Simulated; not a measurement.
# The substitutional impurity Pt_Ca in CaO (Fm-3m) at charge 0, part 2 of 2

How does the lattice of CaO (Fm-3m) respond to Pt_Ca at charge 0, and which states lie at the filling edge? The model is a cell of 54 host atoms with 1 Ca taken out and 1 Pt put in.

Plane-wave PAW DFT, r2SCAN; relaxation and single points of a defect supercell.

So far: Set-up; Geometry, r2SCAN.

### 3. Levels and charges at this geometry

Level of this step: plane-wave PAW DFT, r2SCAN; single point of a neutral defect supercell on the structure relaxed with r2SCAN; PAW set soft_1.

The relaxed structure is kept and the sampling changed to a 2×2×2 shifted mesh. This run also reports how far each state near the gap is spread, and the spin density at the nuclei.

The sampling is now a 2×2×2 shifted mesh.

q0_M2.point/input.yaml

```yaml
crystal:
  checkpoint: "../q0_M2.relax.run"
  host: checkpoint
basis:
  ecutwfc: 500
  xc_grid: 2
hamiltonian:
  xc: r2scan
  pseudopotentials: { kind: paw, paw: { folder: soft_1 } }
kpoints:
  mp_grid: { grid: [2, 2, 2], shift: [0.5, 0.5, 0.5] }
magnetization:
  spin_polarized: true
  initial_magnetization: 2
  spin_locking: { lock_magnetization: hard }
scf:
  occupations: { method: fermi_dirac, width: 0.01 }
  max_iter: 100
output:
  forces: true
  eigenvalues: true
  charged_corrections:
    epsilon: 3.85
    static_epsilon: 16.67
    defect_position: [0.666667, 0.666667, 0.333333]
  eigenstates: { localisation: true }
  populations: true
  efg: {}
  band_densities: [{ bands: [v1, v1] }, { bands: [c1, c1] }]
  write_density: true
  write_potential: true
  volumetric_format: npy
checkpoint:
  read: "../q0_M2.relax.run"
  write: "../q0_M2.point.run"
  compress: false
  write_wavefunctions: false
  write_every: 100000
```

On the command line:

```console
$ dft run input.yaml --threads 4 --pin off --max-ram 15073MiB --backend cpu --events-out ev --progress --plain --runs-dir out
```

Numbers of over 12 decimals in the logs are rounded to 6 here.

Output:

```text
[...]
crystal.checkpoint: the structure is that of <dir>, a `relax` run, at its step 4: its result, under r2scan at a charge of 0 e; 54 atoms read, 0 with a starting moment; crystal.structure_sha256 for this input is
Pt: output.efg is read without spin–orbit coupling, which moves field gradients at and beside such atoms by some per cent and up to a factor of two; PAW files take it under magnetization.noncollinear and magnetization.spin_orbit
[...]
Crystal: 54 atoms, lattice volume = 744.345 Å³
Basis set: ecut = 500 eV, 18883 PW (Γ), exchange–correlation on 150×150×150 points (8 copies of the dense FFT grid, shifted against one another)
Bands: 275, of which v1, the nominal top of the filled ones, is band 220 counted from 1 (219 counted from 0)
Symmetry: 1 space group operations
[...]
k-points: 4 of 8 (time reversal used)
[...]
Stability of the state it starts from, as read at its close in the collinear treatment: not read, because the mixer in use, unlike msr1, does not test its closes by its own steps (another_mixer); its run was given moments
Starting moments: Σ|m| = 2 μB on 54 of 54 sites; this step starts from the density that it was given
[...]
SCF iter   8: F=-75350.078128 eV  HF=-75350.078128 eV  |F-HF|=2.10e-9  |Δ(HF+E_count)|=   6.92e-8  Δρ=1.55e-6 (↑1.41e-6 ↓1.55e-6)  dr2=3.05e-8  dr2_τ=7.39e-10  dr2_m=7.37e-10  M=2.000 μB ∫|m|=2.254 μB  ethr=2.27e-11  ⟨swp⟩=22.9  Hψ=16307  notcnv=0
SCF 1 converged in 8 iterations: F = -75350.078128 eV  dr2 = 3.05e-8
[...]
this state was not tested for a lower state beside it, because the mixer in use, unlike msr1, does not test its closes by its own steps (another_mixer; see scf.mixing.algorithm and scf.lower_state_search)
SCF converged after 8 iterations
Magnetization: 2.0000 μB (221.0000 up, 219.0000 down)
Absolute magnetization: 2.2550 μB (∫|ρ↑−ρ↓|, with the PAW one-centre terms)
[...]
Per-site moments (μB) at R_I (Å): [(0.00392958, 0.983495), (0.000494929, 0.988331), (-3.261791361893831e-5, 0.988829), [... 51 left out ...]
Free energy (F): -75350.078128 eV
[...]
Internal energy: -75350.078128 eV  (E = F + TS)
E sigma→0 (E₀):  -75350.078128 eV
Fermi energy:    9.663292 (↑ 10.432154, ↓ 9.243060) eV
[...]
--- Forces (eV/Å), atoms counted from 1 ---
  atom   1  Ca     0.00516648     0.00310011     0.00002331
  atom   2  O     -0.00089876    -0.00216732    -0.00010941
  [... 6 atoms left out ...]
  atom   9  Ca     0.00425155    -0.00296677    -0.00075676
  [... 3 atoms left out ...]
  atom  13  Ca     0.00191220     0.00020937    -0.00046285
  [... 14 atoms left out ...]
  atom  28  O      0.00464457     0.00304839    -0.02176968
  [... 3 atoms left out ...]
  atom  32  O      0.00728845    -0.02141564     0.00331818
  [... 1 atom left out ...]
  atom  34  O      0.02200144    -0.00665355    -0.00345940
  [... 9 atoms left out ...]
  atom  44  O     -0.02043404     0.00574334     0.00272063
  [... 1 atom left out ...]
  atom  46  O     -0.00566658     0.02027834    -0.00408643
  [... 2 atoms left out ...]
  atom  49  Ca    -0.00279349    -0.00377543    -0.00118565
  atom  50  O     -0.00241071    -0.00400985     0.02229671
  atom  51  Pt     0.00077934    -0.00057904     0.00014350
  [... 3 atoms left out ...]
  max |Σ_I F_I| component: 6.55e-2 eV/Å
--- PAW observables at the nuclei: V_zz in 10²¹ V/m², potentials from the cell's mean, atoms counted from 1 ---
  [... 16 lines on atoms farther from the defect left out ...]
  atom   9  Ca V_zz =    -0.187662   η = 0.4186   by run symmetry: allowed
            electrostatic potential = -2216.982565 V   contact ρ = 41613.965393 e/Å³   contact ρ_s (e/Å³): all electrons -0.028040, valence -0.029407
  [... 6 lines on atoms farther from the defect left out ...]
  atom  13  Ca V_zz =    -0.185582   η = 0.4279   by run symmetry: allowed
[...]
atom  28  O  V_zz =    +6.841521   η = 0.0003   by run symmetry: allowed
[...]
atom  32  O  V_zz =    +6.836680   η = 0.0004   by run symmetry: allowed
[...]
atom  34  O  V_zz =    +6.838490   η = 0.0002   by run symmetry: allowed
[...]
atom  44  O  V_zz =    +6.837939   η = 0.0002   by run symmetry: allowed
[...]
atom  46  O  V_zz =    +6.838853   η = 0.0005   by run symmetry: allowed
[...]
atom  49  Ca V_zz =    -0.181233   η = 0.3788   by run symmetry: allowed
[...]
atom  50  O  V_zz =    +6.842110   η = 0.0004   by run symmetry: allowed
[...]
atom  51  Pt V_zz =    -0.034452   η = 0.2660   by run symmetry: allowed
[...]
--- Band table (eV; the first three rows and the last of 8) ---
[...]
[... further k-points left out ...]
--- Löwdin populations: 54 sites ---
  site symbol       q [e]    m [muB]
     0     Ca      8.3338     0.0022
     1      O      7.3667     0.0005
  [... 6 atoms left out ...]
     8     Ca      8.3351    -0.0013
  [... 3 atoms left out ...]
    12     Ca      8.3350    -0.0013
  [... 14 atoms left out ...]
    27      O      7.2603     0.1240
  [... 3 atoms left out ...]
    31      O      7.2604     0.1241
  [... 1 atom left out ...]
    33      O      7.2604     0.1241
  [... 9 atoms left out ...]
    43      O      7.2603     0.1241
  [... 1 atom left out ...]
    45      O      7.2603     0.1241
  [... 2 atoms left out ...]
    48     Ca      8.3350    -0.0013
    49      O      7.2603     0.1240
    50     Pt     17.2663     1.2694
  [... 3 atoms left out ...]
  spilling = 0.017576 (of n_electrons = 440.000000)
--- Band densities, each state counted as filled ---
  window                                       electrons  max residual (eV)  cut levels
  bands: [v1, v1]                    1.000000 + 1.000000             1.9e-4           0
  bands: [c1, c1]                    1.000000 + 1.000000             1.9e-4           0
```

Run time: 10 min. Hardware: 4 threads of AMD EPYC 7571, shared host; peak memory 5.5 GiB; 37 min of CPU time.

The column dr2 measures how far the density is from self-consistency, as an energy; F and HF (Harris–Foulkes) agree once it is small.

Under r2SCAN at a 2×2×2 shifted mesh the largest force component on this structure is 0.02 eV/Å.

States next to the filling edge at the first k-point, on the run's own zero (eigenstates.tsv). The participation number counts the atoms that a state is spread over, of 54; bands count from 0.

```csv
spin,band,energy (eV),occupation,participation,largest share on,share
down,213,7.338,1.00,27.0,O8,0.05
down,214,7.490,1.00,27.6,O26,0.05
down,215,7.490,1.00,27.6,O26,0.05
down,216,7.857,1.00,3.2,Pt51,0.54
down,217,7.866,1.00,3.3,Pt51,0.53
down,218,7.867,1.00,3.3,Pt51,0.53
down,219,10.555,0.00,2.4,Pt51,0.63
down,220,10.556,0.00,2.4,Pt51,0.63
down,221,12.411,0.00,44.6,Ca5,0.04
down,222,12.414,0.00,43.7,Ca5,0.03
down,223,12.414,0.00,43.7,Ca47,0.03
up,215,7.468,1.00,27.2,O26,0.05
up,216,7.566,1.00,4.4,Pt51,0.45
up,217,7.587,1.00,5.1,Pt51,0.41
up,218,7.587,1.00,5.0,Pt51,0.41
up,219,8.782,1.00,3.8,Pt51,0.46
up,220,8.783,1.00,3.8,Pt51,0.46
up,221,12.063,0.00,7.9,Pt51,0.31
up,222,12.406,0.00,43.9,Ca5,0.04
up,223,12.409,0.00,43.8,Ca5,0.03
up,224,12.409,0.00,43.8,Ca47,0.03
up,225,12.870,0.00,41.2,Ca1,0.04
```

Under r2SCAN at the first k-point of a 2×2×2 shifted mesh, the highest filled state is spin up, spread over 4 of 54 atoms, and the lowest empty one, 1.77 eV above it, is spin down, spread over 2 of 54 atoms.

Löwdin populations of the atoms near the centre, and their excess over far atoms of the same element, which can also hold differences between inequivalent host sites (the log counts sites from 0):

| atom | distance from the centre (Å) | electrons | excess |
| --- | --- | --- | --- |
| Pt51 | 0.01 | 17.266 | - |
| O44 | 2.41 | 7.260 | -0.106 |
| O50 | 2.42 | 7.260 | -0.106 |
| O46 | 2.42 | 7.260 | -0.106 |
| O28 | 2.42 | 7.260 | -0.106 |
| O32 | 2.42 | 7.260 | -0.106 |
| O34 | 2.42 | 7.260 | -0.106 |
| Ca9 | 3.36 | 8.335 | -0.001 |

The largest moments in the atoms' spheres: Pt51 1.23, O46 0.11, O44 0.11, O32 0.11, O34 0.11, O50 0.11 μB.

Contact couplings A = (2/3) μ0 ge μB gN μN ρs / (2S h), for each element's most abundant magnetic isotope:

| atom | isotope | distance from the centre (Å) | contact spin density (e/Å³) | A (MHz) |
| --- | --- | --- | --- | --- |
| Pt51 | 195Pt | 0.01 | -20.9 | -1512.9 |
| O44 | 17O | 2.41 | 0.625 | -28.1 |
| O34 | 17O | 2.42 | 0.625 | -28.0 |
| O46 | 17O | 2.42 | 0.624 | -28.0 |
| O32 | 17O | 2.42 | 0.624 | -28.0 |
| O50 | 17O | 2.42 | 0.624 | -28.0 |
| O28 | 17O | 2.42 | 0.624 | -28.0 |
| Ca11 | 43Ca | 4.80 | 0.121 | -2.7 |
| Ca19 | 43Ca | 4.80 | 0.121 | -2.7 |
| Ca1 | 43Ca | 4.80 | 0.121 | -2.7 |

Spin density in the ac plane at fractional y = 0.667, through the centre, with atoms of Ca and Pt within 0.45 Å of it.

Ten even steps from '0' (0.00 e/Å³) to '9' (0.44 e/Å³), each cell a mean:
```
00000000000000000000000000000
00000000000000000000000000000
00000000000000000000000000000
00000000000000000000000000000
00000000000000000000000000000
00000000000000000000000000000
00000000000000000000000000000
00000000000000000000000000000
00000000000000000000000000000
00000000000000000000000000000
00000000000000000000000000000
00000000000000000000000000000
00000000000000000000000000000
00000000000000001222000000000
00000000000000001577410000000
00000000000000001589841000000
00000000000000000258862000000
00000000000000000014542000000
00000000000000000000110000000
00000000000000000000000000000
00000000000000000000000000000
00000000000000000000000000000
00000000000000000000000000000
00000000000000000000000000000
```
Columns run along a (10.2 Å), rows up along c (10.2 Å). Atoms in or near the plane, at fractional coordinates: Ca at (0.00, 0.00), Ca at (0.00, 0.33), Ca at (0.00, 0.67), Ca at (0.33, 0.00), Ca at (0.34, 0.33), Ca at (0.34, 0.66), Ca at (0.67, 0.00), Pt at (0.67, 0.33), Ca at (0.67, 0.66).

Electrostatic potential energy in the ac plane at fractional y = 0.667, through the centre, with atoms of Ca and Pt within 0.45 Å of it. With pseudopotentials it is smooth inside the atoms' cores, unlike the true potential.

Ten even steps from '_' (-59 eV) to '@' (12 eV), each cell a mean:
```
__..++%%@@@@@@%%++..__::**%%@@@@@@##==..__--##@@@@@@@@**::
++++**%%@@@@@@@@%%**++++##%%@@@@@@@@%%**++++##@@@@@@@@@@##
%%%%%%@@@@@@@@@@@@@@%%%%%%@@@@@@@@@@@@@@%%%%%%@@@@@@@@@@@@
@@@@@@@@@@@@@@@@@@@@@@@@@@@@@@@@@@@@@@@@@@@@@@@@@@@@@@@@@@
@@@@@@@@@@@@@@@@@@@@@@@@@@@@@@@@@@@@@@@@@@@@@@@@@@@@@@@@@@
%%@@@@@@@@@@@@%%####%%@@@@@@@@@@%%####%%@@@@@@@@@@@@%%####
--**%%@@@@@@%%**--::==##@@@@@@@@%%++::--**%%@@@@@@@@##--::
__::**@@@@@@@@**::____--%%@@@@@@%%++____..**%%@@@@@@##--__
__..++%%@@@@@@%%++..__..**%%@@@@@@##--____--##@@@@@@@@**::
++==**%%@@@@@@@@%%**====**%%@@@@@@@@%%++==++##@@@@@@@@@@##
%%%%%%@@@@@@@@@@@@@@%%%%%%@@@@@@@@@@@@@@%%%%%%@@@@@@@@@@@@
@@@@@@@@@@@@@@@@@@@@@@@@@@@@@@@@@@@@@@@@@@@@@@@@@@@@@@@@@@
@@@@@@@@@@@@@@@@@@@@@@@@@@@@@@@@@@@@@@@@@@@@@@@@@@@@@@@@@@
%%@@@@@@@@@@@@##**##%%@@@@@@@@@@%%**++**%%@@@@@@@@@@%%####
--##@@@@@@@@%%**--::==##@@@@@@@@##::__..--%%@@@@@@@@**--::
__--##@@@@@@@@##::____--##@@@@@@%%--______--%%@@@@@@##--__
__..++%%@@@@@@%%++..__::**%%@@@@@@**::____..**@@@@@@%%**::
++==**%%@@@@@@@@%%**++==##%%@@@@@@@@##==::--**@@@@@@@@@@##
%%%%%%@@@@@@@@@@@@@@%%%%%%@@@@@@@@@@@@@@%%##%%@@@@@@@@@@@@
@@@@@@@@@@@@@@@@@@@@@@@@@@@@@@@@@@@@@@@@@@@@@@@@@@@@@@@@@@
@@@@@@@@@@@@@@@@@@@@@@@@@@@@@@@@@@@@@@@@@@@@@@@@@@@@@@@@@@
%%@@@@@@@@@@%%##**##%%@@@@@@@@@@%%##**##%%@@@@@@@@@@%%****
--**%%@@@@@@%%**::::==##@@@@@@@@%%==::::++%%@@@@@@@@**--..
__::##@@@@@@@@**::____==%%@@@@@@%%++..__..++%%@@@@@@##--__
```
Columns run along a (10.2 Å; values clipped at the 3rd and 97th percentile), rows up along c (10.2 Å). Atoms in or near the plane, at fractional coordinates: Ca at (0.00, 0.00), Ca at (0.00, 0.33), Ca at (0.00, 0.67), Ca at (0.33, 0.00), Ca at (0.34, 0.33), Ca at (0.34, 0.66), Ca at (0.67, 0.00), Pt at (0.67, 0.33), Ca at (0.67, 0.66).

Valence density in the ac plane at fractional y = 0.667, through the centre, with atoms of Ca and Pt within 0.45 Å of it. It is the smooth field of the valence electrons, not physical close to the nuclei.

Ten even steps from '0' (0 e/Å³) to '9' (11 e/Å³), each cell a mean:
```
44100000145310000024420000013
11100000011100000001110000000
00000000000000000000000000000
00000000000000000000000000000
00000000000000000000000000000
00000000000000000000000000000
20000001232000000133100000023
53000000355200000145410000025
54100000145310000024420000003
12100000012200000001210000000
00000000000000000000000000000
00000000000000000000000000000
00000000000000000000000000000
00000000000000000111000000000
20000001332000000366300000023
53000000355200000389730000025
54100000135310000148851000013
11100000001100000002431000000
00000000000000000000000000000
00000000000000000000000000000
00000000000000000000000000000
00000000000000000010000000000
20000001332000000133100000023
53000000355200000145410000025
```
Columns run along a (10.2 Å), rows up along c (10.2 Å). Atoms in or near the plane, at fractional coordinates: Ca at (0.00, 0.00), Ca at (0.00, 0.33), Ca at (0.00, 0.67), Ca at (0.33, 0.00), Ca at (0.34, 0.33), Ca at (0.34, 0.66), Ca at (0.67, 0.00), Pt at (0.67, 0.33), Ca at (0.67, 0.66).

From the caveats of place-levels on the r2SCAN run of this state at a 2×2×2 shifted mesh, each cut to its opening words:

- charge 0 (2 μB): its alignment with the host at atomic sites is doubtful: the cell is too small to show whether the defect's potential has decayed: take a larger one
- charge 0 (2 μB): flagged: stability check not made

### 4. What came out

| Property | Result |
| --- | --- |
| charge | 0 |
| total moment | 2.00 μB, locked in the input |
| energy gained in the first finished relaxation of this state as set up | 0.65 eV, from the randomly displaced start |
| largest displacement from the ideal sites | 0.03 Å |
| neighbours of Pt51 | O 2.42, O 2.42, O 2.42, O 2.42, O 2.42, O 2.42 Å |
| move of Pt51 off its site | 0.00 Å |
| highest filled state at the first k-point | spin up, spread over 4 of 54 atoms |
| lowest empty state at the first k-point | 1.77 eV above it, spin down, spread over 2 of 54 atoms |
| largest moment in an atom's sphere | 1.23 μB on Pt51 |
| largest contact hyperfine coupling | -1513 MHz (195Pt, Pt51) |

**Reading.** At charge 0 the cell relaxes by 0.65 eV from its start (a figure that depends in part on that start) in its first finished relaxation; after the last one (r2SCAN) atoms stand up to 0.03 Å from the ideal sites; at the first k-point the highest filled state is spread over 4 of 54 atoms and the lowest empty one lies 1.77 eV above it. place-levels (r2SCAN) holds charge 0 at 2 μB (lowest) and 0 μB (0.07 eV over the lowest), and puts (+1/0) at 1.77 eV and (0/−1) at 2.68 eV above the valence top, with a gap of 4.20 eV. The energy fell by 0.645 eV from the randomly displaced start; against the sites as typed, Ca33 ends farthest off, by 0.03 Å, once the mean shift is taken out. Limits: r2SCAN makes the gap too small and tends to spread out bound carriers; spin–orbit coupling, which can matter with heavy atoms, is left out.

[Logs are printed without paths, hosts, clocks, repeated set-up lines and the standing remarks that a program may print on its own settings, such as how far it seeks lower states.]

[Hosts, paths, dates, database ids (printed as entryN), source tags and the programs' standing remarks are cut or masked in the printed files.]

[A defect's name tells the site on which it was built; relaxed atoms can leave that site.]

[For some hosts the program warned that the k-mesh of the response run may be too coarse for force constants and the static dielectric constant; such warnings are not shown here.]
